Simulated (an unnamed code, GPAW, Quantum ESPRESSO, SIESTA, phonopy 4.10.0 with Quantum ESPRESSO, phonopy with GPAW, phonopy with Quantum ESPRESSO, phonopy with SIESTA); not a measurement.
# PbS (Galena): zone-centre modes from displaced atoms

Is this structure of PbS (Galena) stable at the zone centre, and do the programs agree?

Calculated with Quantum ESPRESSO 7.5; DFT LDA, plane waves, GBRV ultrasoft pseudopotentials (first level).

The database entry behind the starting cell differs from later determinations by our own check (about 0.1 % short), so it need not match the best structure at ambient conditions.

## 1. The starting structure

It takes space group Fm-3m (No. 225, cubic). The conventional cell has a = 5.931 Å, b = 5.931 Å, c = 5.931 Å, α = 90.00°, β = 90.00°, γ = 90.00°. Nearest to Pb lie 6 S at 2.97 Å. S has 6 Pb at 2.97 Å nearest. Farther neighbours and most contacts between anions are not listed.

## 2. A first look

A cheap run with smearing and empty bands tells whether the crystal has a gap, which sets the smearing width and the k meshes later on.

This step: DFT LDA, scalar-relativistic, plane waves, PAW; PAW set soft_1 (unnamed code).

Input file input.yaml:

```yaml
crystal:
  lattice:
    - [-2.96575, 0.0, 2.96575]
    - [0.0, 2.96575, 2.96575]
    - [-2.96575, 2.96575, 0.0]
  atoms:
    - { symbol: Pb, position: [0.0, 0.0, 0.0] }
    - { symbol: S, position: [0.5, 0.5, 0.5] }
kpoints:
  mp_grid: { grid: [6, 6, 6] }
hamiltonian:
  xc: lda
  pseudopotentials: { kind: paw, paw: { folder: soft_1 }, xc_functional: pbe }
scf:
  occupations: { method: gaussian, width: 0.1 }
output:
  forces: true
  stress: true
  eigenvalues: true
```

Launch:

```
> dft run input.yaml --threads 2 --pin off --max-ram 5120MiB --backend cpu --events-out ev --progress --plain --runs-dir out
```

Numbers of over 12 decimals in the logs are rounded to 6 here.

The log of the run:

```text
Engine: dft, aarch64-unknown-linux-gnu
Pseudopotentials: kind: paw
Pseudopotential: Pb, paw, valence charge 14, recommended cutoff 420 eV (normal), soft_1/Pb.paw
Pseudopotential: S, paw, valence charge 6, recommended cutoff 420 eV (normal), soft_1/S.paw
Functional definition: SPW92
  exchange = slater_x
  correlation = pw_c
Crystal: 2 atoms, lattice volume = 52.172 Å³
Basis set: ecut = 420 eV, 965 PW (Γ)
Bands: 14, of which v1, the nominal top of the filled ones, is band 10 counted from 1 (9 counted from 0)
Symmetry: 48 space group operations
Space group: Fm-3m (ITA 225), of the structure as read, at distance tolerance 3.7e-5 Å
k-points: 16 of 216
Non-local potential: Pb, projectors of the file, l = 0: 2, l = 1: 2, l = 2: 2, l = 3: 1
Non-local potential: S, projectors of the file, l = 0: 2, l = 1: 2, l = 2: 1
PAW form: soft (Blöchl's): semilocal exchange-correlation on the pseudo side does not see the compensation charge
[...]
E_ewald      = -1513.356403
  E_core_change = 0.075574  (= ΣΔE_core)
  E_smearing   = -0.000499  (= −TS)
  E_closure    = -0.000000  (closes the sum)
  Σ components = -12474.726985   (vs F -12474.726985, Δ=0.00e0)
--- Forces (eV/Å), atoms counted from 1 ---
  atom   1  Pb     0.00000000     0.00000000     0.00000000
  atom   2  S     -0.00000000    -0.00000000    -0.00000000
  max |Σ_I F_I| component: 3.20e-30 eV/Å
--- Stress (GPa, compression-positive) ---
       -2.633136       0.000000      -0.000000
        0.000000      -2.633136       0.000000
       -0.000000       0.000000      -2.633136
  P = ⅓ Tr σ = -2.6331 GPa (-26.331 kbar)
--- Band table (eV; the first three rows and the last of 16) ---
  k-point 0: bands = [... 6 lower, 2.1076, 6.0962, 6.0962, 6.0962, 13.3199, 13.3199, 13.3199, 14.8823]
  k-point 1: bands = [... 6 lower, 1.3699, 6.1718, 6.1718, 6.6210, 11.5280, 12.1413, 12.1413, 14.7867]
  k-point 2: bands = [... 6 lower, 0.0212, 6.3688, 6.3688, 7.4733, 9.5959, 10.6841, 10.6841, 15.4653]
  k-point 15: bands = [... 6 lower, 0.3236, 3.3767, 4.2534, 6.4386, 11.2930, 12.3997, 13.2454, 14.9965]
[key lines of the parts left out:]
SCF converged after 6 iterations
Free energy (F): -12474.726985 eV
Fermi energy:    8.342209 eV
```

Elapsed: 0.57 s, on 2 threads of Arm Neoverse V1, shared host; peak memory 0.27 GiB.

Worked out from the results:

```yaml
pressure: -2.633 GPa
volume_per_atom: 26.09 Å³
gap_on_the_k_mesh: 0.2394 eV
```

A gap of 0.24 eV on this mesh is too small to trust, so smearing is kept; the start stands at -2.6 GPa.

## 3. The level's own cell, Quantum ESPRESSO LDA

A level has its own equilibrium cell, which is sought here; levels that aren't relaxed below take the first one's cell. Plane waves with GBRV ultrasoft potentials: the basis doesn't move with the atoms and converges with the cutoff.

This step: DFT LDA, plane waves, GBRV ultrasoft pseudopotentials (Quantum ESPRESSO 7.5).

Input file relax.py:

```python
import os
import numpy as np
from ase.io import read, write
from ase.calculators.espresso import Espresso, EspressoProfile
from ase.constraints import FixSymmetry
from ase.optimize import BFGS
from ase.filters import FrechetCellFilter

def calculator(label):
    return Espresso(profile=EspressoProfile(command='mpirun -n 2 pw.x -nk 2', pseudo_dir=os.path.abspath('pseudo')), directory=label,
                    pseudopotentials={'Pb': 'Pb.upf', 'S': 'S.upf'}, kpts=(10, 10, 10),
                    input_data=dict(ecutwfc=54.0, ecutrho=324.0, occupations='smearing', smearing='fd', degauss=0.00735, conv_thr=1e-10,
                                    mixing_beta=0.7, electron_maxstep=200, tprnfor=True, tstress=True))

atoms = read('POSCAR')
atoms.set_constraint(FixSymmetry(atoms, symprec=1e-3))
atoms.calc = calculator('relax')
opt = BFGS(FrechetCellFilter(atoms), trajectory='relax.traj')
if not opt.run(fmax=0.002, steps=80):
    raise RuntimeError('relaxation not converged')
print('cell', atoms.cell.cellpar().round(4), 'volume per atom', round(atoms.get_volume() / len(atoms), 4))
```

Input file POSCAR:

```
Pb S 
 1.0000000000000000
    -2.9657499999999999    0.0000000000000000    2.9657499999999999
     0.0000000000000000    2.9657499999999999    2.9657499999999999
    -2.9657499999999999    2.9657499999999999    0.0000000000000000
 Pb  S  
   1   1
Direct
 -0.0000000000000000  0.0000000000000000 -0.0000000000000000
  0.5000000000000000  0.5000000000000000  0.5000000000000000
```

Launch:

```
> python relax.py
```

The log of the run:

```text
[clock times left out]
Step          Energy          fmax
BFGS:    0    -2560.557995        0.444600
BFGS:    1    -2560.565622        0.357090
BFGS:    2    -2560.578639        0.019510
BFGS:    3    -2560.578735        0.000755
cell [ 4.1298  4.1298  4.1298 60.     60.     60.    ] volume per atom 24.9033
```

Step by step:

```
step  energy less that of the first step (eV)  volume (Å³)
   1                                   0.0000        52.17
   2                                  -0.0076        51.68
   3                                  -0.0206        49.71
   4                                  -0.0207        49.81
```

```
conventional cell, symmetrised  before  after  change
                         a (Å)   5.931  5.840  -1.5 %
                         b (Å)   5.931  5.840  -1.5 %
                         c (Å)   5.931  5.840  -1.5 %
              volume (Å³/atom)   26.09  24.90  -4.5 %
```

Final coordinates:

```
CELL_PARAMETERS angstrom
-2.92024 0.00000 2.92024
0.00000 2.92024 2.92024
-2.92024 2.92024 0.00000
ATOMIC_POSITIONS crystal
Pb 0.00000 0.00000 0.00000
S 0.50000 0.50000 0.50000
```

Worked out from the results:

```
volume per atom : 24.90 Å³
```

The cutoff is raised for this step, since the stress converges more slowly than the forces and a low one would shrink the cell.

## 4. Displaced cells, Quantum ESPRESSO LDA (own cell)

At the zone centre all cells move alike, so single atoms of the unit cell are moved, by 0.02 Å along the few directions that symmetry leaves unlike.

Input file forces.py:

```python
import os
import numpy as np
from ase.io import read, write
from ase.calculators.espresso import Espresso, EspressoProfile
from glob import glob

def calculator(label):
    return Espresso(profile=EspressoProfile(command='mpirun -n 2 pw.x -nk 2', pseudo_dir=os.path.abspath('pseudo')), directory=label,
                    pseudopotentials={'Pb': 'Pb.upf', 'S': 'S.upf'}, kpts=(10, 10, 10),
                    input_data=dict(ecutwfc=40.0, ecutrho=240.0, occupations='smearing', smearing='fd', degauss=0.00735, conv_thr=1e-10,
                                    mixing_beta=0.7, electron_maxstep=200, tprnfor=True, tstress=False))

forces = []
for name in sorted(glob('POSCAR-*')):
    atoms = read(name, format='vasp')
    atoms.calc = calculator(name.replace('POSCAR', 'disp'))
    forces.append(atoms.get_forces())
    print(name, 'energy', round(atoms.get_potential_energy(), 6), 'eV  largest force', round(float(abs(forces[-1]).max()), 5), 'eV/A', flush=True)
np.save('forces.npy', np.array(forces))
```

Input file POSCAR:

```
Pb S 
 1.0000000000000000
    -2.9202431000000000    0.0000000000000000    2.9202431000000000
     0.0000000000000000    2.9202431000000004    2.9202431000000004
    -2.9202431000000000    2.9202431000000000    0.0000000000000000
 Pb  S  
   1   1
Direct
 -0.0000000000000000  0.0000000000000000 -0.0000000000000000
  0.4999999999999999  0.5000000000000000  0.5000000000000001
```

Input file displace.py:

```python
import phonopy
from phonopy.interface.calculator import read_crystal_structure, write_supercells_with_displacements

cell, info = read_crystal_structure('POSCAR', interface_mode='vasp')
ph = phonopy.Phonopy(cell, supercell_matrix=[1, 1, 1], primitive_matrix='P')
ph.generate_displacements(distance=0.02)
write_supercells_with_displacements('vasp', ph.supercell, ph.supercells_with_displacements)
ph.save('phonopy_disp.yaml')
print(len(ph.supercells_with_displacements), 'displaced supercells of', len(ph.supercell), 'atoms')
```

Launch:

```
> python displace.py
> python forces.py
```

The log of the run:

```text
POSCAR-001 energy -2560.572788 eV  largest force 0.00905 eV/A
POSCAR-002 energy -2560.57268 eV  largest force 0.00907 eV/A
```

The largest force component is 0.0091 eV/Å. The forces are taken at 40 Ry, well under the cutoff of the relaxation, so they carry a larger basis error.

## 5. Force constants by phonopy, Quantum ESPRESSO LDA (own cell)

Forces over shifts give the constants, symmetry fills in the rest, and the drift of the forces is removed so that the acoustic modes vanish at Γ.

Input file phonons.py:

```python
import numpy as np
import phonopy

ph = phonopy.load('phonopy_disp.yaml', produce_fc=False, is_nac=False)
f = np.load('forces.npy')
ph.forces = f - f.mean(axis=1, keepdims=True)
ph.produce_force_constants()
ph.symmetrize_force_constants()
ph.run_qpoints([[0, 0, 0]])
print('THz', np.round(ph.qpoints.frequencies[0], 3))
ph.set_irreps([0, 0, 0], degeneracy_tolerance=0.05)
ph.show_irreps()
```

Launch:

```
> python phonons.py
```

The log of the run:

```text
THz [-0.     0.     0.     2.375  2.375  2.375]

-------------------------------
  Irreducible representations
-------------------------------
q-point: [0. 0. 0.]
Point group: m-3m
Point group at q-point: m-3m

Original rotation matrices:

     1         2         3         4         5         6
 --------  --------  --------  --------  --------  --------
  1  0  0  -1  0  0   1  1  1  -1 -1 -1   0  1  0   0 -1  0
  0  1  0   0 -1  0   0  0 -1   0  0  1   1  0  0  -1  0  0
  0  0  1   0  0 -1  -1  0  0   1  0  0  -1 -1 -1   1  1  1

     7         8         9        10        11        12
 --------  --------  --------  --------  --------  --------
  0  0 -1   0  0  1   0  0  1   0  0 -1  -1  0  0   1  0  0
  1  1  1  -1 -1 -1  -1 -1 -1   1  1  1   0 -1  0   0  1  0
  0 -1  0   0  1  0   1  0  0  -1  0  0   1  1  1  -1 -1 -1

    13        14        15        16        17        18
 --------  --------  --------  --------  --------  --------
 -1 -1 -1   1  1  1   0 -1  0   0  1  0   0  0  1   0  0 -1
  0  0  1   0  0 -1  -1  0  0   1  0  0   0  1  0   0 -1  0
  0  1  0   0 -1  0   0  0 -1   0  0  1  -1 -1 -1   1  1  1

    19        20        21        22        23        24
 --------  --------  --------  --------  --------  --------
 -1  0  0   1  0  0  -1 -1 -1   1  1  1   0 -1  0   0  1  0
  0  0 -1   0  0  1   1  0  0  -1  0  0   1  1  1  -1 -1 -1
  0 -1  0   0  1  0   0  0  1   0  0 -1  -1  0  0   1  0  0

    25        26        27        28        29        30
 --------  --------  --------  --------  --------  --------
  1  0  0  -1  0  0   1  1  1  -1 -1 -1   0  1  0   0 -1  0
 -1 -1 -1   1  1  1   0 -1  0   0  1  0   0  0  1   0  0 -1
  0  1  0   0 -1  0   0  0 -1   0  0  1   1  0  0  -1  0  0

    31        32        33        34        35        36
 --------  --------  --------  --------  --------  --------
  0  0 -1   0  0  1  -1 -1 -1   1  1  1   0 -1  0   0  1  0
[...]
37        38        39        40        41        42
 --------  --------  --------  --------  --------  --------
[...]
43        44        45        46        47        48
 --------  --------  --------  --------  --------  --------
[...]
Transformation matrix:

-0.500  0.000 -0.500
 0.000  0.500  0.500
 0.500  0.500  0.000

Rotation matrices after transformation matrix:

     E         i        C4        S4       C4^2       sgh
 --------  --------  --------  --------  --------  --------
[...]
C4        S4       C4^2       sgh       C2        sgd
 --------  --------  --------  --------  --------  --------
[...]
C4^2       sgh       C2        sgd       C3        S6
 --------  --------  --------  --------  --------  --------
[...]
C2        sgd       C3        S6        C4        S4
 --------  --------  --------  --------  --------  --------
[...]
C3        S6        C2        sgd       C3        S6
 --------  --------  --------  --------  --------  --------
[...]
C4        S4        C3        S6        C4        S4
 --------  --------  --------  --------  --------  --------
[...]
0  1  0   0 -1  0   0  0  1   0  0 -1   0  0  1   0  0 -1
  1  0  0  -1  0  0   1  0  0  -1  0  0   0 -1  0   0  1  0

    C3        S6        C2        sgd       C3        S6
 --------  --------  --------  --------  --------  --------
  0 -1  0   0  1  0  -1  0  0   1  0  0   0 -1  0   0  1  0
  0  0  1   0  0 -1   0  0  1   0  0 -1   0  0 -1   0  0  1
 -1  0  0   1  0  0   0  1  0   0 -1  0   1  0  0  -1  0  0

    C2        sgd       C3        S6        C4        S4
 --------  --------  --------  --------  --------  --------
 -1  0  0   1  0  0   0  1  0   0 -1  0   1  0  0  -1  0  0
  0  0 -1   0  0  1   0  0 -1   0  0  1   0  0 -1   0  0  1
  0 -1  0   0  1  0  -1  0  0   1  0  0   0  1  0   0 -1  0

Character table:

  1 (  -0.000): T1u
    ( 3,   0.0) ( 3, 180.0) ( 1,   0.0) ( 1, 180.0) ( 1, 180.0) ( 1,   0.0)
    ( 1,   0.0) ( 1, 180.0) ( 1, 180.0) ( 1,   0.0) ( 1, 180.0) ( 1,   0.0)
    ( 1, 180.0) ( 1,   0.0) ( 1, 180.0) ( 1,   0.0) ( 0,   0.0) ( 0,   0.0)
    ( 1, 180.0) ( 1,   0.0) ( 0,   0.0) ( 0,   0.0) ( 1,   0.0) ( 1, 180.0)
    ( 0,   0.0) ( 0,   0.0) ( 1, 180.0) ( 1,   0.0) ( 0,   0.0) ( 0,   0.0)
    ( 1,   0.0) ( 1, 180.0) ( 0,   0.0) ( 0,   0.0) ( 1,   0.0) ( 1, 180.0)
    ( 0,   0.0) ( 0,   0.0) ( 1, 180.0) ( 1,   0.0) ( 0,   0.0) ( 0,   0.0)
    ( 1, 180.0) ( 1,   0.0) ( 0,   0.0) ( 0,   0.0) ( 1,   0.0) ( 1, 180.0)

  4 (   2.375): T1u
    ( 3,   0.0) ( 3, 180.0) ( 1,   0.0) ( 1, 180.0) ( 1, 180.0) ( 1,   0.0)
    ( 1,   0.0) ( 1, 180.0) ( 1, 180.0) ( 1,   0.0) ( 1, 180.0) ( 1,   0.0)
    ( 1, 180.0) ( 1,   0.0) ( 1, 180.0) ( 1,   0.0) ( 0,   0.0) ( 0,   0.0)
    ( 1, 180.0) ( 1,   0.0) ( 0,   0.0) ( 0,   0.0) ( 1,   0.0) ( 1, 180.0)
    ( 0,   0.0) ( 0,   0.0) ( 1, 180.0) ( 1,   0.0) ( 0,   0.0) ( 0,   0.0)
    ( 1,   0.0) ( 1, 180.0) ( 0,   0.0) ( 0,   0.0) ( 1,   0.0) ( 1, 180.0)
    ( 0,   0.0) ( 0,   0.0) ( 1, 180.0) ( 1,   0.0) ( 0,   0.0) ( 0,   0.0)
    ( 1, 180.0) ( 1,   0.0) ( 0,   0.0) ( 0,   0.0) ( 1,   0.0) ( 1, 180.0)
```

Worked out from the results:

- highest optical zone-centre mode (no LO-TO term): 79.21 cm⁻¹
- lowest optical zone-centre mode: 79.21 cm⁻¹

No LO-TO term; unit eigenvectors of the mass-weighted matrix. Modes at Γ, with each element's share of the kinetic energy:

```
mode  frequency (cm⁻¹)  symmetry  Pb %  S %
   1               0.0       T1u    87   13
   2               0.0       T1u    87   13
   3               0.0       T1u    87   13
   4              79.2       T1u    13   87
   5              79.2       T1u    13   87
   6              79.2       T1u    13   87
```

Displacements in mode 4 (79.2 cm⁻¹), the largest set to 1:
```
Pb1  0.00  0.00 -0.15
S2   0.00  0.00  1.00
```

The lowest optical mode at Γ lies at 79 cm⁻¹.

## 6. The level's own cell, GPAW LDA

A level has its own equilibrium cell, which is sought here; levels that aren't relaxed below take the first one's cell. Plane waves don't move with the atoms and converge with the cutoff; the PAW setups add fixed atomic parts.

This step: DFT LDA, scalar-relativistic, plane waves, GPAW PAW setups (GPAW 26.7.0).

Input file relax.py:

```python
import os
import numpy as np
from ase.io import read, write
from gpaw import GPAW, PW, FermiDirac
from ase.constraints import FixSymmetry
from ase.optimize import BFGS
from ase.filters import FrechetCellFilter

def calculator(label):
    return GPAW(mode=PW(650), xc='LDA', kpts={'size': (10, 10, 10), 'gamma': True}, occupations=FermiDirac(0.1),
                convergence={'forces': 1e-4, 'density': 1e-7}, maxiter=200, txt=label + '.txt')

atoms = read('POSCAR')
atoms.set_constraint(FixSymmetry(atoms, symprec=1e-3))
atoms.calc = calculator('relax')
opt = BFGS(FrechetCellFilter(atoms), trajectory='relax.traj')
if not opt.run(fmax=0.002, steps=80):
    raise RuntimeError('relaxation not converged')
print('cell', atoms.cell.cellpar().round(4), 'volume per atom', round(atoms.get_volume() / len(atoms), 4))
```

POSCAR is that of step 4.

Launch:

```
> mpirun -n 2 gpaw python relax.py
```

The log of the run:

```text
[clock times left out]
Step          Energy          fmax
BFGS:    0      -10.260189        0.018513
BFGS:    1      -10.260193        0.014537
BFGS:    2      -10.260193        0.000013
cell [ 4.1273  4.1273  4.1273 60.     60.     60.    ] volume per atom 24.8573
cell [ 4.1273  4.1273  4.1273 60.     60.     60.    ] volume per atom 24.8573
```

Little changed from the start: no atom moved by 0.005 Å and no cell edge by 0.1 %.

Worked out from the results:

```yaml
volume_per_atom: 24.86 Å³
```

Its volume is 0.2 % below that of the first level. The cutoff is raised for this step, since the stress converges more slowly than the forces and a low one would shrink the cell.

## 7. Forces on displaced atoms, GPAW LDA (own cell)

Input file forces.py:

```python
import os
import numpy as np
from ase.io import read, write
from gpaw import GPAW, PW, FermiDirac
from glob import glob
from ase.parallel import parprint, world

def calculator(label):
    return GPAW(mode=PW(500), xc='LDA', kpts={'size': (10, 10, 10), 'gamma': True}, occupations=FermiDirac(0.1),
                convergence={'forces': 1e-4, 'density': 1e-7}, maxiter=200, txt=label + '.txt')

forces = []
for name in sorted(glob('POSCAR-*')):
    atoms = read(name, format='vasp')
    atoms.calc = calculator(name.replace('POSCAR', 'disp'))
    forces.append(atoms.get_forces())
    parprint(name, 'energy', round(atoms.get_potential_energy(), 6), 'eV  largest force', round(float(abs(forces[-1]).max()), 5), 'eV/A', flush=True)
if world.rank == 0:
    np.save('forces.npy', np.array(forces))
```

Input file POSCAR:

```
Pb S 
 1.0000000000000000
    -2.9184454999999985    0.0000000000000000    2.9184454999999985
     0.0000000000000000    2.9184455000000002    2.9184454999999989
    -2.9184454999999985    2.9184454999999998    0.0000000000000000
 Pb  S  
   1   1
Direct
 -0.0000000000000000  0.0000000000000000 -0.0000000000000000
  0.5000000000000000  0.5000000000000000  0.4999999999999999
```

displace.py is that of step 4.

Launch:

```
> python displace.py
> mpirun -n 2 gpaw python forces.py
```

The log of the run:

```text
POSCAR-001 energy -10.248894 eV  largest force 0.00827 eV/A
POSCAR-002 energy -10.248894 eV  largest force 0.00827 eV/A
```

Worked out from the results:

```yaml
net_force_left_over_by_displaced_cell: 0, 0 eV/Å
```

The largest force component is 0.0083 eV/Å.

[end of part 1 of 3]

[Host names and launcher messages were left out of these logs when they were recorded.]

[Logs are printed without paths, hosts, clocks, repeated set-up lines and the standing remarks that a program may print on its own settings, such as how far it seeks lower states.]

[Hosts, paths, dates, database ids (printed as entryN), source tags and the programs' standing remarks are cut or masked in the printed files.]
